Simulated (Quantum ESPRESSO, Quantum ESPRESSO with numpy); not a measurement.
# Strain and the band edges of LiHF2, part 2 of 2

Wanted: volume and shear deformation potentials of LiHF2, with elastic constants from the same runs. The cell was relaxed beforehand at this level; its volume lies 4.0 % under that of the starting entry.

Quantum ESPRESSO 7.5; DFT LDA, scalar-relativistic, plane waves, GBRV ultrasoft pseudopotentials.

So far. Step 2 (Ground state): At this level the gap is 8.20 eV on the k-mesh of the self-consistent run, which can miss the band edges. Step 3 (Curvature at the band edges): The refined gap is 8.198 eV, 4 meV under the value on the ground-state mesh, which misses an extremum.

### Step 9. Strained cell: along x, +1 %

Contents of bands.in:

```
&CONTROL
  verbosity = 'high'
  calculation   = 'bands'
  prefix        = 'x'
  outdir        = './tmp'
  pseudo_dir    = './pseudo'
/
&SYSTEM
  nbnd = 16
  ibrav       = 0
  nat         = 4
  ntyp        = 3
  ecutwfc     = 45.0
  ecutrho     = 270.0
  occupations = 'fixed'
/
&ELECTRONS
  diago_full_acc = .true.
  diago_thr_init = 1.0d-9
  conv_thr         = 1.0d-10
  mixing_beta      = 0.7
  electron_maxstep = 100
/
ATOMIC_SPECIES
 Li      6.9400  Li.upf
 H       1.0080  H.upf
 F      18.9984  F.upf
CELL_PARAMETERS angstrom
     1.455960105    0.832276197    4.339390720
    -1.455960105    0.832276197    4.339390720
     0.000000000   -1.664552393    4.339390720
ATOMIC_POSITIONS crystal
 Li     0.000000000   0.000000000   0.000000000
 H      0.500000000   0.500000000   0.500000000
 F      0.412472233   0.412472233   0.412402806
 F      0.587527767   0.587527767   0.587597194
K_POINTS crystal
 4
   0.000000000  0.000000000  0.000000000 1
  -0.378365678 -0.443363448 -0.443363448 1
  -0.443363448 -0.378365678 -0.443363448 1
  -0.443363448 -0.443363448 -0.378365678 1
```

On the command line:

```
$ OMP_NUM_THREADS=1 mpirun -n 4 pw.x -nk 4 -in bands.in > bands.out
```

The log of the run:

```text
[banner, memory and clock lines left out]
Program PWSCF v.7.5

     Atomic positions and unit cell read from directory:
     ./tmp/x.save/

     Message from routine setup:
     using ibrav=0 with symmetry is DISCOURAGED, use correct ibrav instead

     G-vector sticks info

     bravais-lattice index     =            0
     lattice parameter (alat)  =       8.7914  a.u.
     unit-cell volume          =     212.9088 (a.u.)^3
     number of atoms/cell      =            4
     number of atomic types    =            3
     number of electrons       =        18.00
[...]
-40.1532 -21.8095 -20.2771  -6.8219  -1.3738  -1.3515  -1.2612  -1.2005
    -1.1767   7.1886  11.9450  16.1762  17.6233  19.1590  19.3283  22.9894

          k = 0.1038 0.0606-0.4521 (  1082 PWs)   bands (ev):

   -40.1511 -21.5457 -20.6188  -5.6896  -2.8038  -1.6560  -1.5958  -1.0597
[...]
k =-0.1038 0.0606-0.4521 (  1082 PWs)   bands (ev):

[...]
k = 0.0000-0.1211-0.4521 (  1079 PWs)   bands (ev):

   -40.1511 -21.5459 -20.6176  -5.6910  -2.8014  -1.6362  -1.6191  -1.0433
    -0.9770   8.1614  11.6625  14.9328  18.6957  18.7964  21.2986  23.3594

     XML data file, pseudopotentials, collected wavefunctions
```

It took 1.6 s on 4 MPI ranks of Intel Xeon 6975P-C (Granite Rapids), shared host; peak memory 0.19 GiB.

From the highest filled level of the list; bands 1 to 9 are filled. Levels at the listed points:

| k1 | k2 | k3 | band 7 (eV) | band 8 (eV) | band 9 (eV) | band 10 (eV) | band 11 (eV) | band 12 (eV) |
| --- | --- | --- | --- | --- | --- | --- | --- | --- |
| 0 | 0 | 0 | -0.301 | -0.2403 | -0.2165 | 8.149 | 12.91 | 17.14 |
| -0.3784 | -0.4434 | -0.4434 | -0.6356 | -0.0995 | 0 | 9.12 | 12.63 | 15.89 |
| -0.4434 | -0.3784 | -0.4434 | -0.6356 | -0.0995 | 0 | 9.12 | 12.63 | 15.89 |
| -0.4434 | -0.4434 | -0.3784 | -0.6589 | -0.0831 | -0.0167 | 9.122 | 12.62 | 15.89 |

### Step 10. Ground state of the strained cell: along x, -1 %

The opposite sign, so that central differences cancel the even orders.

The cell differs from the one that the last finished run ended in (γ 36.5 → 35.8°; other edges change by under 0.2 %).

Contents of relax.in:

```
&CONTROL
  calculation   = 'relax'
  prefix        = 'x'
  outdir        = './tmp'
  pseudo_dir    = './pseudo'
  tprnfor       = .true.
  tstress       = .true.
  forc_conv_thr = 1.5d-04
  etot_conv_thr = 1.0d-06
  nstep         = 40
/
&SYSTEM
  ibrav       = 0
  nat         = 4
  ntyp        = 3
  ecutwfc     = 45.0
  ecutrho     = 270.0
  occupations = 'fixed'
  nbnd        = 11
/
&ELECTRONS
  conv_thr         = 1.0d-10
  mixing_beta      = 0.7
  electron_maxstep = 100
/
&IONS
/
ATOMIC_SPECIES
 Li      6.9400  Li.upf
 H       1.0080  H.upf
 F      18.9984  F.upf
CELL_PARAMETERS angstrom
     1.427129212    0.832276197    4.339390720
    -1.427129212    0.832276197    4.339390720
     0.000000000   -1.664552393    4.339390720
ATOMIC_POSITIONS crystal
 Li     0.000000000   0.000000000   0.000000000
 H      0.500000000   0.500000000   0.500000000
 F      0.412503958   0.412503958   0.412503958
 F      0.587496042   0.587496042   0.587496042
K_POINTS automatic
 6 6 6 0 0 0
```

On the command line:

```
$ OMP_NUM_THREADS=1 mpirun -n 4 pw.x -nk 4 -in relax.in > relax.out
```

The log of the run:

```text
[banner, memory and clock lines left out]
Program PWSCF v.7.5

     Message from routine setup:
     using ibrav=0 with symmetry is DISCOURAGED, use correct ibrav instead

     G-vector sticks info

     bravais-lattice index     =            0
     lattice parameter (alat)  =       8.7745  a.u.
     unit-cell volume          =     208.6928 (a.u.)^3
     number of atoms/cell      =            4
     number of atomic types    =            3
     number of electrons       =        18.00
[...]
bfgs converged in   3 scf cycles and   2 bfgs steps
     (criteria: energy <  1.0E-06 Ry, force <  1.5E-04 Ry/Bohr)

     End of BFGS Geometry Optimization

     Final energy             =    -112.9423840324 Ry

     File ./tmp/x.bfgs deleted, as requested
Begin final coordinates

ATOMIC_POSITIONS (crystal)
[...]
F                0.4125285851        0.4125285851        0.4126245022
F                0.5874714149        0.5874714149        0.5873754978
End final coordinates

     XML data file, charge density, pseudopotentials, collected wavefunctions
[key lines of the parts left out:]
!    total energy              =    -112.94238403 Ry
convergence has been achieved in   6 iterations
```

It took 8.5 s on 4 MPI ranks; peak memory 0.19 GiB; 33 s of CPU time.

Hardly anything moved in the relaxation; the energy changed by under 0.2 meV an atom.

### Step 11. Strained cell: along x, -1 %

bands.in, as its differences from that of step 9:

```diff
@@ -28,4 +28,4 @@
 CELL_PARAMETERS angstrom
-     1.455960105    0.832276197    4.339390720
-    -1.455960105    0.832276197    4.339390720
+     1.427129212    0.832276197    4.339390720
+    -1.427129212    0.832276197    4.339390720
      0.000000000   -1.664552393    4.339390720
@@ -34,4 +34,4 @@
  H      0.500000000   0.500000000   0.500000000
- F      0.412472233   0.412472233   0.412402806
- F      0.587527767   0.587527767   0.587597194
+ F      0.412528585   0.412528585   0.412624502
+ F      0.587471415   0.587471415   0.587375498
 K_POINTS crystal
```

On the command line:

```
$ OMP_NUM_THREADS=1 mpirun -n 4 pw.x -nk 4 -in bands.in > bands.out
```

The log of the run:

```text
[banner, memory and clock lines left out]
Program PWSCF v.7.5

     Atomic positions and unit cell read from directory:
     ./tmp/x.save/

     Message from routine setup:
     using ibrav=0 with symmetry is DISCOURAGED, use correct ibrav instead

     G-vector sticks info

     bravais-lattice index     =            0
     lattice parameter (alat)  =       8.7745  a.u.
     unit-cell volume          =     208.6928 (a.u.)^3
     number of atoms/cell      =            4
     number of atomic types    =            3
     number of electrons       =        18.00
[...]
-39.9595 -21.7049 -20.1642  -6.7328  -1.2007  -1.1718  -1.1244  -1.0259
    -0.9998   7.4478  12.2130  16.4385  17.8524  19.5723  19.7462  23.4421

          k = 0.1057 0.0604-0.4512 (  1061 PWs)   bands (ev):

   -39.9571 -21.4419 -20.5042  -5.5827  -2.6889  -1.4714  -1.4312  -0.8799
[...]
k =-0.1057 0.0604-0.4512 (  1061 PWs)   bands (ev):

[...]
k =-0.0000-0.1209-0.4512 (  1053 PWs)   bands (ev):

   -39.9572 -21.4417 -20.5054  -5.5812  -2.6914  -1.4882  -1.4107  -0.8964
    -0.7821   8.4140  11.9882  15.1368  18.9495  19.4040  21.5329  23.5411

     XML data file, pseudopotentials, collected wavefunctions
```

Run time: 1.5 s. Hardware: 4 MPI ranks; peak memory 0.19 GiB.

From the highest filled level of the list; bands 1 to 9 are filled. Levels at the listed points:

| k1 | k2 | k3 | band 7 (eV) | band 8 (eV) | band 9 (eV) | band 10 (eV) | band 11 (eV) | band 12 (eV) |
| --- | --- | --- | --- | --- | --- | --- | --- | --- |
| 0 | 0 | 0 | -0.3423 | -0.2438 | -0.2177 | 8.23 | 13 | 17.22 |
| -0.3784 | -0.4434 | -0.4434 | -0.6491 | -0.0978 | -0.0169 | 9.198 | 12.77 | 15.92 |
| -0.4434 | -0.3784 | -0.4434 | -0.6491 | -0.0978 | -0.0169 | 9.198 | 12.77 | 15.92 |
| -0.4434 | -0.4434 | -0.3784 | -0.6287 | -0.1143 | 0 | 9.196 | 12.77 | 15.92 |

### Step 12. Ground state of the strained cell: along z, +1 %

A stretch along z gives the potentials and stresses for that axis.

The cell differs from the one that the last finished run ended in (a 4.643 → 4.688 Å, b 4.643 → 4.688 Å, c 4.648 → 4.688 Å, α 36.1 → 35.8°, β 36.1 → 35.8°).

relax.in, as its differences from that of step 10:

```diff
@@ -32,5 +32,5 @@
 CELL_PARAMETERS angstrom
-     1.427129212    0.832276197    4.339390720
-    -1.427129212    0.832276197    4.339390720
-     0.000000000   -1.664552393    4.339390720
+     1.441544658    0.832276197    4.382784627
+    -1.441544658    0.832276197    4.382784627
+     0.000000000   -1.664552393    4.382784627
 ATOMIC_POSITIONS crystal
```

On the command line:

```
$ OMP_NUM_THREADS=1 mpirun -n 4 pw.x -nk 4 -in relax.in > relax.out
```

The log of the run:

```text
[banner, memory and clock lines left out]
Program PWSCF v.7.5

     Message from routine setup:
     using ibrav=0 with symmetry is DISCOURAGED, use correct ibrav instead

     G-vector sticks info

     bravais-lattice index     =            0
     lattice parameter (alat)  =       8.8595  a.u.
     unit-cell volume          =     212.9088 (a.u.)^3
     number of atoms/cell      =            4
     number of atomic types    =            3
     number of electrons       =        18.00
[...]
bfgs converged in   4 scf cycles and   3 bfgs steps
     (criteria: energy <  1.0E-06 Ry, force <  1.5E-04 Ry/Bohr)

     End of BFGS Geometry Optimization

     Final energy             =    -112.9422805193 Ry

     File ./tmp/x.bfgs deleted, as requested
Begin final coordinates

ATOMIC_POSITIONS (crystal)
[...]
F                0.4130915818        0.4130915818        0.4130915818
F                0.5869084182        0.5869084182        0.5869084182
End final coordinates

     XML data file, charge density, pseudopotentials, collected wavefunctions
[key lines of the parts left out:]
!    total energy              =    -112.94228052 Ry
convergence has been achieved in   5 iterations
```

Run time: 6.4 s. Hardware: 4 MPI ranks; peak memory 0.19 GiB; 25 s of CPU time.

### Step 13. Strained cell: along z, +1 %

bands.in, as its differences from that of step 11:

```diff
@@ -28,5 +28,5 @@
 CELL_PARAMETERS angstrom
-     1.427129212    0.832276197    4.339390720
-    -1.427129212    0.832276197    4.339390720
-     0.000000000   -1.664552393    4.339390720
+     1.441544658    0.832276197    4.382784627
+    -1.441544658    0.832276197    4.382784627
+     0.000000000   -1.664552393    4.382784627
 ATOMIC_POSITIONS crystal
@@ -34,4 +34,4 @@
  H      0.500000000   0.500000000   0.500000000
- F      0.412528585   0.412528585   0.412624502
- F      0.587471415   0.587471415   0.587375498
+ F      0.413091582   0.413091582   0.413091582
+ F      0.586908418   0.586908418   0.586908418
 K_POINTS crystal
```

On the command line:

```
$ OMP_NUM_THREADS=1 mpirun -n 4 pw.x -nk 4 -in bands.in > bands.out
```

The log of the run:

```text
[banner, memory and clock lines left out]
Program PWSCF v.7.5

     Atomic positions and unit cell read from directory:
     ./tmp/x.save/

     Message from routine setup:
     using ibrav=0 with symmetry is DISCOURAGED, use correct ibrav instead

     G-vector sticks info

     bravais-lattice index     =            0
     lattice parameter (alat)  =       8.8595  a.u.
     unit-cell volume          =     212.9088 (a.u.)^3
     number of atoms/cell      =            4
     number of atomic types    =            3
     number of electrons       =        18.00
[...]
-40.1794 -21.7861 -20.2997  -6.8075  -1.3298  -1.3298  -1.3108  -1.1468
    -1.1468   7.1932  11.9476  15.9547  17.4931  19.3655  19.3655  23.2770

          k = 0.1057 0.0610-0.4511 (  1080 PWs)   bands (ev):

   -40.1773 -21.5411 -20.6132  -5.7122  -2.8193  -1.6027  -1.5537  -1.0338
[...]
k =-0.1057 0.0610-0.4511 (  1080 PWs)   bands (ev):

[...]
k = 0.0000-0.1220-0.4511 (  1080 PWs)   bands (ev):

   -40.1773 -21.5411 -20.6132  -5.7122  -2.8193  -1.6027  -1.5537  -1.0338
    -0.9455   8.1931  11.5882  14.8729  18.7376  19.0254  21.0455  23.3194

     XML data file, pseudopotentials, collected wavefunctions
```

Wall time 1.8 s (4 MPI ranks); peak memory 0.19 GiB; 6.3 s of CPU time.

From the highest filled level of the list; bands 1 to 9 are filled. Levels at the listed points:

| k1 | k2 | k3 | band 7 (eV) | band 8 (eV) | band 9 (eV) | band 10 (eV) | band 11 (eV) | band 12 (eV) |
| --- | --- | --- | --- | --- | --- | --- | --- | --- |
| 0 | 0 | 0 | -0.3653 | -0.2013 | -0.2013 | 8.139 | 12.89 | 16.9 |
| -0.3784 | -0.4434 | -0.4434 | -0.6082 | -0.0884 | 0 | 9.139 | 12.53 | 15.82 |
| -0.4434 | -0.3784 | -0.4434 | -0.6082 | -0.0884 | 0 | 9.139 | 12.53 | 15.82 |
| -0.4434 | -0.4434 | -0.3784 | -0.6082 | -0.0884 | 0 | 9.139 | 12.53 | 15.82 |

### Step 14. Ground state of the strained cell: along z, -1 %

The same strain reversed: the difference of the two runs gives the linear term.

The cell differs from the one that the last finished run ended in (a 4.688 → 4.607 Å, b 4.688 → 4.607 Å, c 4.688 → 4.607 Å, α 35.8 → 36.5°, β 35.8 → 36.5°, γ 35.8 → 36.5°).

relax.in, as its differences from that of step 12:

```diff
@@ -32,5 +32,5 @@
 CELL_PARAMETERS angstrom
-     1.441544658    0.832276197    4.382784627
-    -1.441544658    0.832276197    4.382784627
-     0.000000000   -1.664552393    4.382784627
+     1.441544658    0.832276197    4.295996813
+    -1.441544658    0.832276197    4.295996813
+     0.000000000   -1.664552393    4.295996813
 ATOMIC_POSITIONS crystal
```

On the command line:

```
$ OMP_NUM_THREADS=1 mpirun -n 4 pw.x -nk 4 -in relax.in > relax.out
```

The log of the run:

```text
[banner, memory and clock lines left out]
Program PWSCF v.7.5

     Message from routine setup:
     using ibrav=0 with symmetry is DISCOURAGED, use correct ibrav instead

     G-vector sticks info

     bravais-lattice index     =            0
     lattice parameter (alat)  =       8.7064  a.u.
     unit-cell volume          =     208.6928 (a.u.)^3
     number of atoms/cell      =            4
     number of atomic types    =            3
     number of electrons       =        18.00
[...]
bfgs converged in   4 scf cycles and   3 bfgs steps
     (criteria: energy <  1.0E-06 Ry, force <  1.5E-04 Ry/Bohr)

     End of BFGS Geometry Optimization

     Final energy             =    -112.9422661800 Ry

     File ./tmp/x.bfgs deleted, as requested
Begin final coordinates

ATOMIC_POSITIONS (crystal)
[...]
F                0.4119110227        0.4119110227        0.4119110227
F                0.5880889773        0.5880889773        0.5880889773
End final coordinates

     XML data file, charge density, pseudopotentials, collected wavefunctions
[key lines of the parts left out:]
!    total energy              =    -112.94226618 Ry
convergence has been achieved in   4 iterations
```

The job ended after 5.7 s (4 MPI ranks; peak memory 0.19 GiB).

The relaxation ends 0.5 meV an atom lower, with a largest force of 3.4e-4 eV/Å.

### Step 15. Strained cell: along z, -1 %

bands.in, as its differences from that of step 13:

```diff
@@ -28,5 +28,5 @@
 CELL_PARAMETERS angstrom
-     1.441544658    0.832276197    4.382784627
-    -1.441544658    0.832276197    4.382784627
-     0.000000000   -1.664552393    4.382784627
+     1.441544658    0.832276197    4.295996813
+    -1.441544658    0.832276197    4.295996813
+     0.000000000   -1.664552393    4.295996813
 ATOMIC_POSITIONS crystal
@@ -34,4 +34,4 @@
  H      0.500000000   0.500000000   0.500000000
- F      0.413091582   0.413091582   0.413091582
- F      0.586908418   0.586908418   0.586908418
+ F      0.411911023   0.411911023   0.411911023
+ F      0.588088977   0.588088977   0.588088977
 K_POINTS crystal
```

On the command line:

```
$ OMP_NUM_THREADS=1 mpirun -n 4 pw.x -nk 4 -in bands.in > bands.out
```

The log of the run:

```text
[banner, memory and clock lines left out]
Program PWSCF v.7.5

     Atomic positions and unit cell read from directory:
     ./tmp/x.save/

     Message from routine setup:
     using ibrav=0 with symmetry is DISCOURAGED, use correct ibrav instead

     G-vector sticks info

     bravais-lattice index     =            0
     lattice parameter (alat)  =       8.7064  a.u.
     unit-cell volume          =     208.6928 (a.u.)^3
     number of atoms/cell      =            4
     number of atomic types    =            3
     number of electrons       =        18.00
[...]
-39.9347 -21.7285 -20.1387  -6.7468  -1.2168  -1.2168  -1.0768  -1.0556
    -1.0556   7.4414  12.2115  16.6607  17.9979  19.5320  19.5320  23.4056

          k = 0.1039 0.0600-0.4522 (  1063 PWs)   bands (ev):

   -39.9324 -21.4452 -20.5092  -5.5580  -2.6718  -1.5214  -1.4787  -0.9039
[...]
k =-0.1039 0.0600-0.4522 (  1063 PWs)   bands (ev):

[...]
k = 0.0000-0.1199-0.4522 (  1063 PWs)   bands (ev):

   -39.9324 -21.4452 -20.5092  -5.5580  -2.6718  -1.5214  -1.4787  -0.9039
    -0.8140   8.3805  12.0619  15.2027  18.8993  19.1665  21.7965  23.5757

     XML data file, pseudopotentials, collected wavefunctions
```

Wall time 1.5 s (4 MPI ranks); peak memory 0.19 GiB.

From the highest filled level of the list; bands 1 to 9 are filled. Levels at the listed points:

| k1 | k2 | k3 | band 7 (eV) | band 8 (eV) | band 9 (eV) | band 10 (eV) | band 11 (eV) | band 12 (eV) |
| --- | --- | --- | --- | --- | --- | --- | --- | --- |
| 0 | 0 | 0 | -0.2628 | -0.2416 | -0.2416 | 8.255 | 13.03 | 17.47 |
| -0.3784 | -0.4434 | -0.4434 | -0.6647 | -0.0899 | 0 | 9.195 | 12.88 | 16.02 |
| -0.4434 | -0.3784 | -0.4434 | -0.6647 | -0.0899 | 0 | 9.195 | 12.88 | 16.02 |
| -0.4434 | -0.4434 | -0.3784 | -0.6647 | -0.0899 | 0 | 9.195 | 12.88 | 16.02 |

### Step 16. Deformation potentials

Levels of different cells share no zero. Differences between bands need none; single edges are taken against the potential at the nuclei and a deep semicore band.

This step: DFT LDA, scalar-relativistic, plane waves, GBRV ultrasoft pseudopotentials (Quantum ESPRESSO with numpy post-processing).

This step gave:

- modulus for uniform scaling (Voigt): 71.2 GPa
- conduction volume potential: -2.08 eV, from the deepest semicore band
- valence volume potential: 2.769 eV, from the deepest semicore band
- longitudinal constants: 87.5, 87.5, 249.9 GPa, along x, y and z of the run's Cartesian frame, ions relaxed
- effective acoustic potentials: 2.18, 4.21 eV, electrons and holes, as the scattering model takes them: the volume part, with a shear part where a uniaxial potential or b and d were obtained; below cubic symmetry the r.m.s. over the strain directions that were run, each counted once
- bulk modulus: 56.2 GPa
- volume deformation potential of the gap: -4.849 eV, dE_gap/dlnV
- pressure coefficient of the gap: 79.5 meV/GPa

Central differences at +-0.01; hydro per unit volume strain; mean over a degenerate set; potential at the nuclei: smooth potential under a Gaussian of 0.2 Å, mean over atoms; neither reference gives absolute potentials. Deformation, by row:

| strain | band | point | kx (Å⁻¹) | ky (Å⁻¹) | kz (Å⁻¹) | dE/d(strain), from the electrostatic potential at the nuclei (eV) | the same from the deepest semicore band (eV) | lowest branch less the mean (eV) | highest branch less the mean (eV) |
| --- | --- | --- | --- | --- | --- | --- | --- | --- | --- |
| hydro | conduction | Γ | 0 | 0 | 0 | -4.718 | -2.08 | - | - |
| hydro | valence | (0.38,0.44,0.44) | 0.142 | 0.082 | -0.611 | 0.131 | 2.769 | - | - |
| xx | conduction | Γ | 0 | 0 | 0 | -5.081 | -3.085 | - | - |
| xx | valence | (0.38,0.44,0.44) | 0.142 | 0.082 | -0.611 | -0.177 | 1.819 | - | - |
| xx | valence | (0.38,0.44,0.44) | 0 | -0.164 | -0.611 | -1.861 | 0.135 | - | - |
| zz | conduction | Γ | 0 | 0 | 0 | -3.992 | -0.077 | - | - |
| zz | valence | (0.38,0.44,0.44) | 0.142 | 0.082 | -0.611 | 1.846 | 5.762 | - | - |

One per cent more volume, by uniform scaling, moves the gap of 8.20 eV by -48 meV.

### Step 17. What came out

```yaml
modulus_for_uniform_scaling_voigt: 71.2 GPa
conduction_volume_potential: -2.08 eV, from the deepest semicore band
valence_volume_potential: 2.769 eV, from the deepest semicore band
longitudinal_constants: 87.5, 87.5, 249.9 GPa, along x, y and z of the run's Cartesian frame, ions relaxed
effective_acoustic_potentials: 2.18, 4.21 eV, electrons and holes, as the scattering model takes them: the volume part, with a shear part where a uniaxial potential or b and d were obtained; below cubic symmetry the r.m.s. over the strain directions that were run, each counted once
bulk_modulus: 56.2 GPa
volume_deformation_potential_of_the_gap: -4.849 eV, dE_gap/dlnV
pressure_coefficient_of_the_gap: 79.5 meV/GPa
```

**Reading.** The gap changes by -4.85 eV per unit of uniform volume strain, and by 80 meV per GPa of hydrostatic pressure. Uniform shrinking of the cell opens the gap. Pressure strains the axes unevenly, the soft one most, so the pressure coefficient follows from the strain along each axis and is not the volume potential over the bulk modulus. Differences between bands need no reference. Shifts of a single edge depend on the reference, and neither one used here is absolute. A valley off the symmetry points is so flat that its masses mean little at room temperature. Below cubic symmetry pressure strains the axes unequally, so the pressure coefficient is built from the potentials along the axes and differs from −a/B.

[Launcher and loader lines and one remark on files are left out of these logs.]

[Logs are printed without paths, hosts, clocks, repeated set-up lines and the standing remarks that a program may print on its own settings, such as how far it seeks lower states.]

[Hosts, paths, dates, database ids (printed as entryN), source tags and the programs' standing remarks are cut or masked in the printed files.]
